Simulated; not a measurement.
# H_i (antibonding, by N) (−1) in a 72-atom cell of GaN (P6_3mc)

One charge state (−1) of a hydrogen interstitial in GaN (P6_3mc), run in a cell of 72 host atoms with 1 H put in.

Main program and level: unnamed code; plane-wave PAW DFT, r2SCAN; relaxation and single points of a defect supercell at fixed charge in a uniform background.

## (1) The starting structure

The cell holds 73 atoms: 36 Ga, 36 N and 1 H. Cell: a = 9.550 Å, b = 9.550 Å, c = 10.368 Å, α = 90.0°, β = 90.0°, γ = 120.0°. It derives from GaN (space group P6_3mc). Nearest the centre at fractional (0.614, 0.562, 0.405): H73 at 0.00 Å, N35 at 1.03 Å, Ga58 at 1.87 Å, Ga34 at 1.87 Å, Ga33 at 1.89 Å, N67 at 2.42 Å, N43 at 2.42 Å, N60 at 2.76 Å. The cell carries charge −1.

Structure file:

```xyz
73
Lattice="9.5498 0.0000 0.0000 -4.7749 8.2704 0.0000 0.0000 0.0000 10.3677" Properties=species:S:1:pos:R:3 pbc="T T T"
Ga    1.5916    0.9189    2.5873
Ga    0.0000    1.8379    5.1792
N     1.5916    0.9189    4.5405
N     0.0000    1.8379    1.9486
Ga    1.5916    0.9189    7.7711
Ga    0.0000    1.8379   10.3630
N     1.5916    0.9189    9.7243
N     0.0000    1.8379    7.1324
Ga    0.0000    3.6757    2.5873
Ga   -1.5916    4.5947    5.1792
N     0.0000    3.6757    4.5405
N    -1.5916    4.5947    1.9486
Ga    0.0000    3.6757    7.7711
Ga   -1.5916    4.5947   10.3630
N     0.0000    3.6757    9.7243
N    -1.5916    4.5947    7.1324
Ga   -1.5916    6.4325    2.5873
Ga   -3.1833    7.3515    5.1792
N    -1.5916    6.4325    4.5405
N    -3.1833    7.3515    1.9486
Ga   -1.5916    6.4325    7.7711
Ga   -3.1833    7.3515   10.3630
N    -1.5916    6.4325    9.7243
N    -3.1833    7.3515    7.1324
Ga    4.7749    0.9189    2.5873
Ga    3.1833    1.8379    5.1792
N     4.7749    0.9189    4.5405
N     3.1833    1.8379    1.9486
Ga    4.7749    0.9189    7.7711
Ga    3.1833    1.8379   10.3630
N     4.7749    0.9189    9.7243
N     3.1833    1.8379    7.1324
Ga    3.1833    3.6757    2.5873
Ga    1.5916    4.5947    5.1792
N     3.1833    3.6757    4.5405
N     1.5916    4.5947    1.9486
Ga    3.1833    3.6757    7.7711
Ga    1.5916    4.5947   10.3630
N     3.1833    3.6757    9.7243
N     1.5916    4.5947    7.1324
Ga    1.5916    6.4325    2.5873
Ga    0.0000    7.3515    5.1792
N     1.5916    6.4325    4.5405
N     0.0000    7.3515    1.9486
Ga    1.5916    6.4325    7.7711
Ga    0.0000    7.3515   10.3630
N     1.5916    6.4325    9.7243
N     0.0000    7.3515    7.1324
Ga    7.9582    0.9189    2.5873
Ga    6.3665    1.8379    5.1792
N     7.9582    0.9189    4.5405
N     6.3665    1.8379    1.9486
Ga    7.9582    0.9189    7.7711
Ga    6.3665    1.8379   10.3630
N     7.9582    0.9189    9.7243
N     6.3665    1.8379    7.1324
Ga    6.3665    3.6757    2.5873
Ga    4.7749    4.5947    5.1792
N     6.3665    3.6757    4.5405
N     4.7749    4.5947    1.9486
Ga    6.3665    3.6757    7.7711
Ga    4.7749    4.5947   10.3630
N     6.3665    3.6757    9.7243
N     4.7749    4.5947    7.1324
Ga    4.7749    6.4325    2.5873
Ga    3.1833    7.3515    5.1792
N     4.7749    6.4325    4.5405
N     3.1833    7.3515    1.9486
Ga    4.7749    6.4325    7.7711
Ga    3.1833    7.3515   10.3630
N     4.7749    6.4325    9.7243
N     3.1833    7.3515    7.1324
H     3.1833    4.6470    4.2032
```

Screening for the image-charge correction: ε∞ = (5.83, 5.83, 6.02), ε0 = (10.10, 10.10, 11.19), computed on the host (DFPT, PBEsol, on the r2SCAN cell), and a cell off the functional's own equilibrium shifts the ionic part.

The cell's shortest repeat is 9.5 Å.

## (2) Relaxing the atoms, r2SCAN

Random displacements of about 0.05 Å break the site symmetry at the start, so that the relaxation can reach a distorted minimum if there is one. Forces are taken at one point at (¼, ¼, ¼). The cell holds 1 electron more than the neutral one, with a uniform background that keeps it neutral on the whole.

qm1.relax/input.yaml reads:

```yaml
crystal:
  lattice:
    - [3.18327254, 0.0, 0.0]
    - [-1.59163627, 2.75679489, 0.0]
    - [0.0, 0.0, 5.18383161]
  atoms:
    - { symbol: Ga, position: [0.66666667, 0.33333333, 0.49910624] }
    - { symbol: Ga, position: [0.33333333, 0.66666667, 0.99910624] }
    - { symbol: "N", position: [0.66666667, 0.33333333, 0.87589376] }
    - { symbol: "N", position: [0.33333333, 0.66666667, 0.37589376] }
  supercell: [3, 3, 2]
  defects:
    - { interstitial: { symbol: H, position: [0.614274, 0.561881, 0.405413] } }
total_charge: -1
basis:
  ecutwfc: 500
  xc_grid: 2
hamiltonian:
  xc: r2scan
  pseudopotentials: { kind: paw, paw: { folder: soft_1 } }
kpoints:
  mp_grid: { grid: [1, 1, 1], shift: [0.25, 0.25, 0.25] }
scf:
  occupations: { method: fixed }
  max_iter: 80
output:
  forces: true
  charged_corrections: { epsilon: [5.83, 5.83, 6.02], static_epsilon: [10.1, 10.1, 11.19] }
relax:
  f_tol: 0.02
  max_steps: 80
  random_displacement: { amplitude: 0.05, seed: 4128 }
checkpoint:
  write: "../qm1.relax.run"
  compress: false
  write_wavefunctions: true
  write_every: 100000
```

Started as:

```bash
$ dft run input.yaml --threads 4 --pin off --max-ram 15073MiB --backend cpu --events-out ev --progress --plain --runs-dir out
```

Numbers of over 12 decimals in the logs are rounded to 6 here.

Log:

```text
[... repeated set-up lines and file paths are left out, and long positions are rounded to six places ...]
Engine: dft, aarch64-unknown-linux-gnu
Pseudopotentials: kind: paw
Pseudopotential: Ga, paw, valence charge 13, recommended cutoff 500 eV (meta_gga), soft_1/Ga.paw
Pseudopotential: N, paw, valence charge 5, recommended cutoff 500 eV (meta_gga), soft_1/N.paw
Pseudopotential: H, paw, valence charge 1, recommended cutoff 500 eV (meta_gga), soft_1/H.paw
Functional definition: r2SCAN
  parameter k0 = 0.174
  parameter k1 = 0.065
  parameter a1 = 4.9479
  exchange = r2scan_x(k0 = k0, k1 = k1, a1 = a1)
  correlation = r2scan_c
Crystal: 73 atoms, lattice volume = 818.845 Å³
Basis set: ecut = 500 eV, 20899 PW (Γ), exchange–correlation on 144×144×160 points (8 copies of the dense FFT grid, shifted against one another)
Bands: 398, of which v1, the nominal top of the filled ones, is band 325 counted from 1 (324 counted from 0)
Symmetry: 1 space group operations
k-points: 1
Non-local potential: Ga, projectors of the file, l = 0: 2, l = 1: 2, l = 2: 3, l = 3: 1
Non-local potential: N, projectors of the file, l = 0: 2, l = 1: 2, l = 2: 1
Non-local potential: H, projectors of the file, l = 0: 2, l = 1: 1
PAW form: soft (Blöchl's): semilocal exchange-correlation on the pseudo side does not see the compensation charge
PAW frozen core: Ga, regenerated for the run's functional (the file was generated under x = pbe(κ = 0.804, μ = 0.219515), c = pbe(β = 0.066725))
PAW frozen core: N, regenerated for the run's functional (the file was generated under x = pbe(κ = 0.804, μ = 0.219515), c = pbe(β = 0.066725))
PAW one-centre angular grid: Ga, 590 points (default); XC on 160 Gauss nodes
PAW one-centre angular grid: N, 302 points (default); XC on 160 Gauss nodes
PAW one-centre angular grid: H, 302 points (default); XC on 160 Gauss nodes
Initial density: superposition of atomic densities (chi_scale 0.1, normalization cell, long waves kept (reshape's long-wave potential 0.05 eV rms))
Initial wavefunctions: pseudopotential atomic-orbital guess
Functional: x = r2scan, c = r2scan; τ floored in thin density (d = 2e-4 eV/Å³)
SCF iter   1: F=—  HF=-150363.966203 eV  |F-HF|=—  |Δ(HF+E_count)|=         —  Δρ=1.12e-1  dr2=8.67e1  dr2_τ=1.06e1  ethr=3.10e-3  ⟨swp⟩=4.0  Hψ=1045  notcnv=0  defer=70
preconditioner: auto → Resta (q_TF=auto, 2.625 Å⁻¹)  ε∞=4.5  [insulator: Δε(μ)=0.776 eV  Ē_g=17.805 eV  n_scr=236 (ndim 8)  ℏωp=33.1 eV  f_vac=0.000  ε∞_Penn≈4.5]
SCF iter   2: F=—  HF=-150346.604569 eV  |F-HF|=—  |Δ(HF+E_count)|=    1.74e1  Δρ=4.99e-2  dr2=1.14e1  dr2_τ=1.35e0  ethr=3.10e-3  ⟨swp⟩=3.0  Hψ=766  notcnv=0  defer=71
SCF iter   3: F=—  HF=-150348.155772 eV  |F-HF|=—  |Δ(HF+E_count)|=    1.55e0  Δρ=1.78e-2  dr2=1.90e0  dr2_τ=1.27e-1  ethr=1.76e-3  ⟨swp⟩=2.0  Hψ=659  notcnv=0  defer=69
SCF iter   4: F=—  HF=-150348.117201 eV  |F-HF|=—  |Δ(HF+E_count)|=   3.86e-2  Δρ=3.52e-3  dr2=1.07e-1  dr2_τ=9.03e-3  ethr=2.93e-4  ⟨swp⟩=3.0  Hψ=441  notcnv=0  defer=71
SCF iter   5: F=—  HF=-150348.131649 eV  |F-HF|=—  |Δ(HF+E_count)|=   1.44e-2  Δρ=2.34e-3  dr2=3.05e-2  dr2_τ=1.71e-3  ethr=1.65e-5  ⟨swp⟩=3.0  Hψ=768  notcnv=0  defer=71
SCF iter   6: F=—  HF=-150348.130918 eV  |F-HF|=—  |Δ(HF+E_count)|=   7.30e-4  Δρ=7.88e-4  dr2=5.45e-3  dr2_τ=1.43e-4  ethr=4.69e-6  ⟨swp⟩=2.0  Hψ=621  notcnv=0  defer=71
SCF iter   7: F=—  HF=-150348.131447 eV  |F-HF|=—  |Δ(HF+E_count)|=   5.28e-4  Δρ=2.06e-4  dr2=3.57e-4  dr2_τ=2.91e-5  ethr=8.38e-7  ⟨swp⟩=3.0  Hψ=726  notcnv=0  defer=71
SCF iter   8: F=—  HF=-150348.131343 eV  |F-HF|=—  |Δ(HF+E_count)|=   1.04e-4  Δρ=6.20e-5  dr2=2.69e-5  dr2_τ=9.08e-7  ethr=5.49e-8  ⟨swp⟩=2.0  Hψ=655  notcnv=0  defer=71
SCF iter   9: F=-150348.131350 eV  HF=-150348.131355 eV  |F-HF|=4.67e-6  |Δ(HF+E_count)|=   1.15e-5  Δρ=2.58e-5  dr2=5.73e-6  dr2_τ=7.82e-7  ethr=1.54e-9  ⟨swp⟩=4.0  Hψ=1323  notcnv=0
SCF 1 converged in 9 iterations: F = -150348.131350 eV  dr2 = 5.73e-6
  greatest PAW one-centre occupation: 0.995 electrons in one spin orbital (limit 2), on the Ga atom at site 33 (counted from 0), in its partial waves of l = 2
relax step   1: F+E_penalty+E_count = -150348.13134992 eV  Δ(F+E_penalty+E_count) = +0.000e0 eV  max|allowed force component| = 3.748e0 eV/Å  Δτ_max = 0.0000 Å  (9 SCF iters, dr2 threshold 1.00e-5 eV, accepted)
[... the SCF cycles and remarks between the steps are left out from here to the last step ...]
relax step   2: F+E_penalty+E_count = -150350.00911317 eV  Δ(F+E_penalty+E_count) = -1.878e0 eV  max|allowed force component| = 1.522e0 eV/Å  Δτ_max = 0.1109 Å  (6 SCF iters, dr2 threshold 1.00e-4 eV, accepted)
relax step   3: F+E_penalty+E_count = -150350.67012801 eV  Δ(F+E_penalty+E_count) = -6.610e-1 eV  max|allowed force component| = 2.369e-1 eV/Å  Δτ_max = 0.1395 Å  (6 SCF iters, dr2 threshold 1.00e-4 eV, accepted)
relax step   4: F+E_penalty+E_count = -150350.72550091 eV  Δ(F+E_penalty+E_count) = -5.537e-2 eV  max|allowed force component| = 3.614e-1 eV/Å  Δτ_max = 0.1077 Å  (7 SCF iters, dr2 threshold 3.51e-6 eV, accepted)
relax step   5: F+E_penalty+E_count = -150350.79444385 eV  Δ(F+E_penalty+E_count) = -6.894e-2 eV  max|allowed force component| = 5.283e-1 eV/Å  Δτ_max = 0.0551 Å  (7 SCF iters, dr2 threshold 8.16e-6 eV, accepted)
relax step   6: F+E_penalty+E_count = -150350.94294252 eV  Δ(F+E_penalty+E_count) = -1.485e-1 eV  max|allowed force component| = 9.306e-1 eV/Å  Δτ_max = 0.1024 Å  (6 SCF iters, dr2 threshold 1.00e-4 eV, accepted)
relax step   7: F+E_penalty+E_count = -150351.26113209 eV  Δ(F+E_penalty+E_count) = -3.182e-1 eV  max|allowed force component| = 1.322e0 eV/Å  Δτ_max = 0.1499 Å  (6 SCF iters, dr2 threshold 1.00e-4 eV, accepted)
relax step   8: F+E_penalty+E_count = -150351.63083747 eV  Δ(F+E_penalty+E_count) = -3.697e-1 eV  max|allowed force component| = 1.283e0 eV/Å  Δτ_max = 0.1569 Å  (6 SCF iters, dr2 threshold 1.00e-4 eV, accepted)
relax step   9: F+E_penalty+E_count = -150351.68934937 eV  Δ(F+E_penalty+E_count) = -5.851e-2 eV  max|allowed force component| = 1.211e0 eV/Å  Δτ_max = 0.1951 Å  (6 SCF iters, dr2 threshold 1.00e-4 eV, accepted)
relax step  10: F+E_penalty+E_count = -150351.81869337 eV  Δ(F+E_penalty+E_count) = -1.293e-1 eV  max|allowed force component| = 3.264e-1 eV/Å  Δτ_max = 0.1081 Å  (5 SCF iters, dr2 threshold 1.00e-4 eV, accepted)
relax step  11: F+E_penalty+E_count = -150351.79942335 eV  Δ(F+E_penalty+E_count) = +1.927e-2 eV  max|allowed force component| = 4.637e-1 eV/Å  Δτ_max = 0.0944 Å  (6 SCF iters, dr2 threshold 7.75e-6 eV, rejected (line search))
relax step  12: F+E_penalty+E_count = -150351.82870880 eV  Δ(F+E_penalty+E_count) = -1.002e-2 eV  max|allowed force component| = 1.032e-1 eV/Å  Δτ_max = 0.0254 Å  (8 SCF iters, accepted)
relax step  13: F+E_penalty+E_count = -150351.82942366 eV  Δ(F+E_penalty+E_count) = -7.149e-4 eV  max|allowed force component| = 4.162e-2 eV/Å  Δτ_max = 0.0096 Å  (5 SCF iters, dr2 threshold 7.74e-7 eV, accepted)
relax step  14: F+E_penalty+E_count = -150351.82965113 eV  Δ(F+E_penalty+E_count) = -2.275e-4 eV  max|allowed force component| = 3.683e-2 eV/Å  Δτ_max = 0.0087 Å  (6 SCF iters, accepted)
SCF iter   1: F=—  HF=-150351.829187 eV  |F-HF|=—  |Δ(HF+E_count)|=         —  Δρ=2.41e-4  dr2=2.94e-4  dr2_τ=3.79e-4  ethr=5.78e-7  ⟨swp⟩=4.0  Hψ=899  notcnv=0  defer=71
SCF iter   2: F=—  HF=-150351.829319 eV  |F-HF|=—  |Δ(HF+E_count)|=   1.33e-4  Δρ=1.21e-4  dr2=4.61e-5  dr2_τ=2.02e-6  ethr=4.52e-8  ⟨swp⟩=2.0  Hψ=759  notcnv=0  defer=67
SCF iter   3: F=—  HF=-150351.829833 eV  |F-HF|=—  |Δ(HF+E_count)|=   5.14e-4  Δρ=3.12e-5  dr2=6.20e-6  dr2_τ=6.01e-7  ethr=7.09e-9  ⟨swp⟩=2.0  Hψ=656  notcnv=0  defer=67
SCF iter   4: F=—  HF=-150351.829834 eV  |F-HF|=—  |Δ(HF+E_count)|=   1.35e-6  Δρ=1.02e-5  dr2=7.43e-7  dr2_τ=8.26e-8  ethr=9.54e-10  ⟨swp⟩=2.0  Hψ=656  notcnv=0  defer=67
SCF iter   5: F=—  HF=-150351.829835 eV  |F-HF|=—  |Δ(HF+E_count)|=   9.92e-8  Δρ=4.01e-6  dr2=1.18e-7  dr2_τ=1.39e-8  ethr=1.14e-10  ⟨swp⟩=2.0  Hψ=656  notcnv=0  defer=67
SCF iter   6: F=-150351.829835 eV  HF=-150351.829835 eV  |F-HF|=2.10e-9  |Δ(HF+E_count)|=   5.06e-9  Δρ=1.03e-6  dr2=7.61e-9  dr2_τ=8.54e-10  ethr=1.54e-11  ⟨swp⟩=4.0  Hψ=1205  notcnv=0
SCF 15 converged in 6 iterations: F = -150351.829835 eV  dr2 = 7.61e-9
relax step  15: F+E_penalty+E_count = -150351.82983454 eV  Δ(F+E_penalty+E_count) = -1.834e-4 eV  max|allowed force component| = 1.052e-2 eV/Å  Δτ_max = 0.0037 Å  (6 SCF iters, accepted)
NSCF: frozen V_eff on 1 k-points
the band table was solved once a step of the walk had ended and its energy, with any forces and stress, was formed, with the checks that follow a solve (1500 applications of the Hamiltonian). They found nothing against the state; [...]
iter 1 solved again at ethr=1.17e-12 eV; its pass at ethr=3.10e-3 eV (dr2=7.62e-9 eV) is discarded
SCF iter   1: F=—  HF=-150351.829835 eV  |F-HF|=—  |Δ(HF+E_count)|=         —  Δρ=1.03e-6  dr2=7.61e-9  dr2_τ=8.53e-10  ethr=1.17e-12  ⟨swp⟩=2.0  Hψ=1430  notcnv=0
SCF iter   2: F=-150351.829835 eV  HF=-150351.829835 eV  |F-HF|=1.48e-9  |Δ(HF+E_count)|=  9.60e-10  Δρ=5.12e-7  dr2=1.86e-9  dr2_τ=1.21e-10  ethr=1.17e-12  ⟨swp⟩=3.0  Hψ=1052  notcnv=0
SCF 16 converged in 2 iterations: F = -150351.829835 eV  dr2 = 1.86e-9
NSCF: frozen V_eff on 1 k-points
the band table was solved once a step of the walk had ended and its energy, with any forces and stress, was formed, with the checks that follow a solve (1112 applications of the Hamiltonian). They found nothing against the state; [...]
SCF converged after 2 iterations
Free energy (F): -150351.829835 eV
Harris-Foulkes:  -150351.829835 eV  (|F-HF|=1.48e-9)
Internal energy: -150351.829835 eV  (E = F + TS)
E sigma→0 (E₀):  -150351.829835 eV
Fermi energy:    11.773025 eV
--- Per-component energies (eV) ---
  E_band       = -521.920301
  E_kinetic    = 8697.893250
  E_local      = -50933.794905  (includes V_loc(G=0)·N_el)
  E_nonlocal   = -1910.446487
  E_hartree    = 32344.272773
  E_xc         = -4195.641006
  E_vxc        = -5076.177252  (∫ρ·V_xc dr)
  E_paw        = -77085.669531  (= ΣΔE_a)
  E_vpaw       = -16264.734501  (= ΣTr[D̂ρ^β])
  E_aug_tail   = 0.000833  (compensation charges beyond the density's cutoff)
  E_vtau       = 276.793425  (kinetic-family band-sum trace: ∫τ·v_τ [+ j·A + Jᵃ·Aᵃ] dr)
  E_ewald      = -57243.870077
  E_core_change = -24.574685  (= ΣΔE_core)
  E_smearing   = -0.000000  (= −TS)
  E_closure    = -0.000000  (closes the sum)
  E_deformation_potential = -18.131175  (in the stress; not in F)
  Σ components = -150351.829835   (vs F -150351.829835, Δ=0.00e0)
--- Forces (eV/Å), atoms counted from 1 ---
  atom   1  Ga    -0.00003070     0.00047733    -0.00025309
  atom   2  Ga    -0.00323261    -0.00026565    -0.00162150
  [... 30 atoms left out ...]
  atom  33  Ga     0.00104756    -0.00166832     0.00511043
  atom  34  Ga    -0.00392163     0.01054204    -0.00130542
  atom  35  N     -0.00740854    -0.00310635     0.00716400
  atom  36  N      0.00069447     0.00092219     0.00118042
  [... 6 atoms left out ...]
  atom  43  N      0.00007158    -0.00295979     0.00282716
  [... 14 atoms left out ...]
  atom  58  Ga     0.00500657    -0.00760094     0.00430624
  [... 1 atom left out ...]
  atom  60  N     -0.00101966     0.00100070     0.00119407
  [... 5 atoms left out ...]
  atom  66  Ga     0.00135099    -0.00153064     0.00075125
  atom  67  N     -0.00268427     0.00561340    -0.00587694
  [... 5 atoms left out ...]
  atom  73  H      0.00170427     0.00445127    -0.00854152
  max |Σ_I F_I| component: 2.53e-3 eV/Å
--- Charged-cell corrections in eV (Makov–Payne, q = -1.000 e, ε = [10.100, 10.100, 11.190]) ---
  F (periodic)     = -150351.829835  (uncorrected; the corrections below are reported, never added to it)
  E_corr1          = +0.209877  (monopole, q²α_M/2ε̄L, of the cell on which ε is isotropic)
  F Makov-Payne    = -150351.619958  (F + E_corr1; no measured alignment; for a localised charge, not one spread in a band: unchecked)
  no potential alignment in this run, which stands beside a crystal: run the host's input off dft write-host-input, and read the two finished runs by dft place-levels (neither reads a slab, a wire or a sheet, whose cell leaves a vacuum)
--- Band table (eV) ---
  k-point 0: bands = ["-7.7704", "-7.1117", "-6.9484", "-6.8703", [... 390 left out ...] "18.7341", "18.8498", "18.9234", "19.0517"]
--- Relaxed structure (15 steps of the walk, 14 accepted, 0 SCFs on fresh bases) ---
  F+E_penalty+E_count = -150351.82983454 eV   max|allowed force component| = 1.052e-2 eV/Å
  atoms:
    - { symbol: Ga, position: [0.222884, 0.109901, 0.254475] }
    - { symbol: Ga, position: [0.112814, 0.219426, 0.500459] }
    [... 30 atoms left out ...]
    - { symbol: Ga, position: [0.555186, 0.443634, 0.233615] }
    - { symbol: Ga, position: [0.441503, 0.552122, 0.501130] }
    - { symbol: N, position: [0.602360, 0.540857, 0.398904] }
    - { symbol: N, position: [0.439963, 0.555830, 0.181805] }
    [... 6 atoms left out ...]
    - { symbol: N, position: [0.552350, 0.783212, 0.441608] }
    [... 14 atoms left out ...]
    - { symbol: Ga, position: [0.770943, 0.546573, 0.501643] }
    [... 1 atom left out ...]
    - { symbol: N, position: [0.782628, 0.555937, 0.182130] }
    [... 5 atoms left out ...]
    - { symbol: Ga, position: [0.778031, 0.888671, 0.500631] }
    - { symbol: N, position: [0.896336, 0.781179, 0.442644] }
    [... 5 atoms left out ...]
    - { symbol: H, position: [0.658447, 0.655013, 0.360686] }
```

The job ended after 5.9 min (4 threads of Arm Neoverse V2, shared host; peak memory 2.8 GiB; 23 min of CPU time).

Step by step:

```csv
step,energy less that of the first step (eV),largest force component (eV/Å)
1,0.0000,3.7477
2,-1.8778,1.5219
3,-2.5388,0.2369
4,-2.5942,0.3614
5,-2.6631,0.5283
6,-2.8116,0.9306
7,-3.1298,1.3224
8,-3.4995,1.2828
9,-3.5580,1.2105
10,-3.6873,0.3264
11,-3.6681,0.4637
12,-3.6974,0.1032
13,-3.6981,0.0416
14,-3.6983,0.0368
15,-3.6985,0.0105
```

Relaxation step 11 was tried and not accepted.

The atoms that moved most (Å, from the sites as typed, ahead of the random displacement, the mean shift of all atoms taken out):

```csv
atom,dx,dy,dz,length
H73,-0.022,0.768,-0.467,0.899
N35,-0.012,0.795,-0.408,0.894
N32,0.004,-0.120,0.165,0.204
Ga26,0.020,0.159,0.094,0.186
Ga33,0.002,-0.009,-0.168,0.169
Ga37,0.004,-0.084,-0.027,0.088
Ga58,-0.021,-0.076,0.019,0.081
N36,-0.043,0.000,-0.067,0.079
```

The largest force component ends at 0.0105 eV/Å, within the tolerance of 0.02 eV/Å. The energy fell by 3.70 eV, counted from the randomly displaced start.

Neighbours of H73 at the end:

```csv
atom,distance (Å)
N35,1.024
N43,2.114
N67,2.144
Ga33,2.189
Ga41,2.203
Ga65,2.233
Ga34,2.311
Ga58,2.340
```

(Continued in part 2 of 2.)

[Logs are printed without paths, hosts, clocks, repeated set-up lines and the standing remarks that a program may print on its own settings, such as how far it seeks lower states.]

[Hosts, paths, dates, database ids (printed as entryN), source tags and the programs' standing remarks are cut or masked in the printed files.]

[A defect's name tells the site on which it was built; relaxed atoms can leave that site.]

[For some hosts the program warned that the k-mesh of the response run may be too coarse for force constants and the static dielectric constant; such warnings are not shown here.]
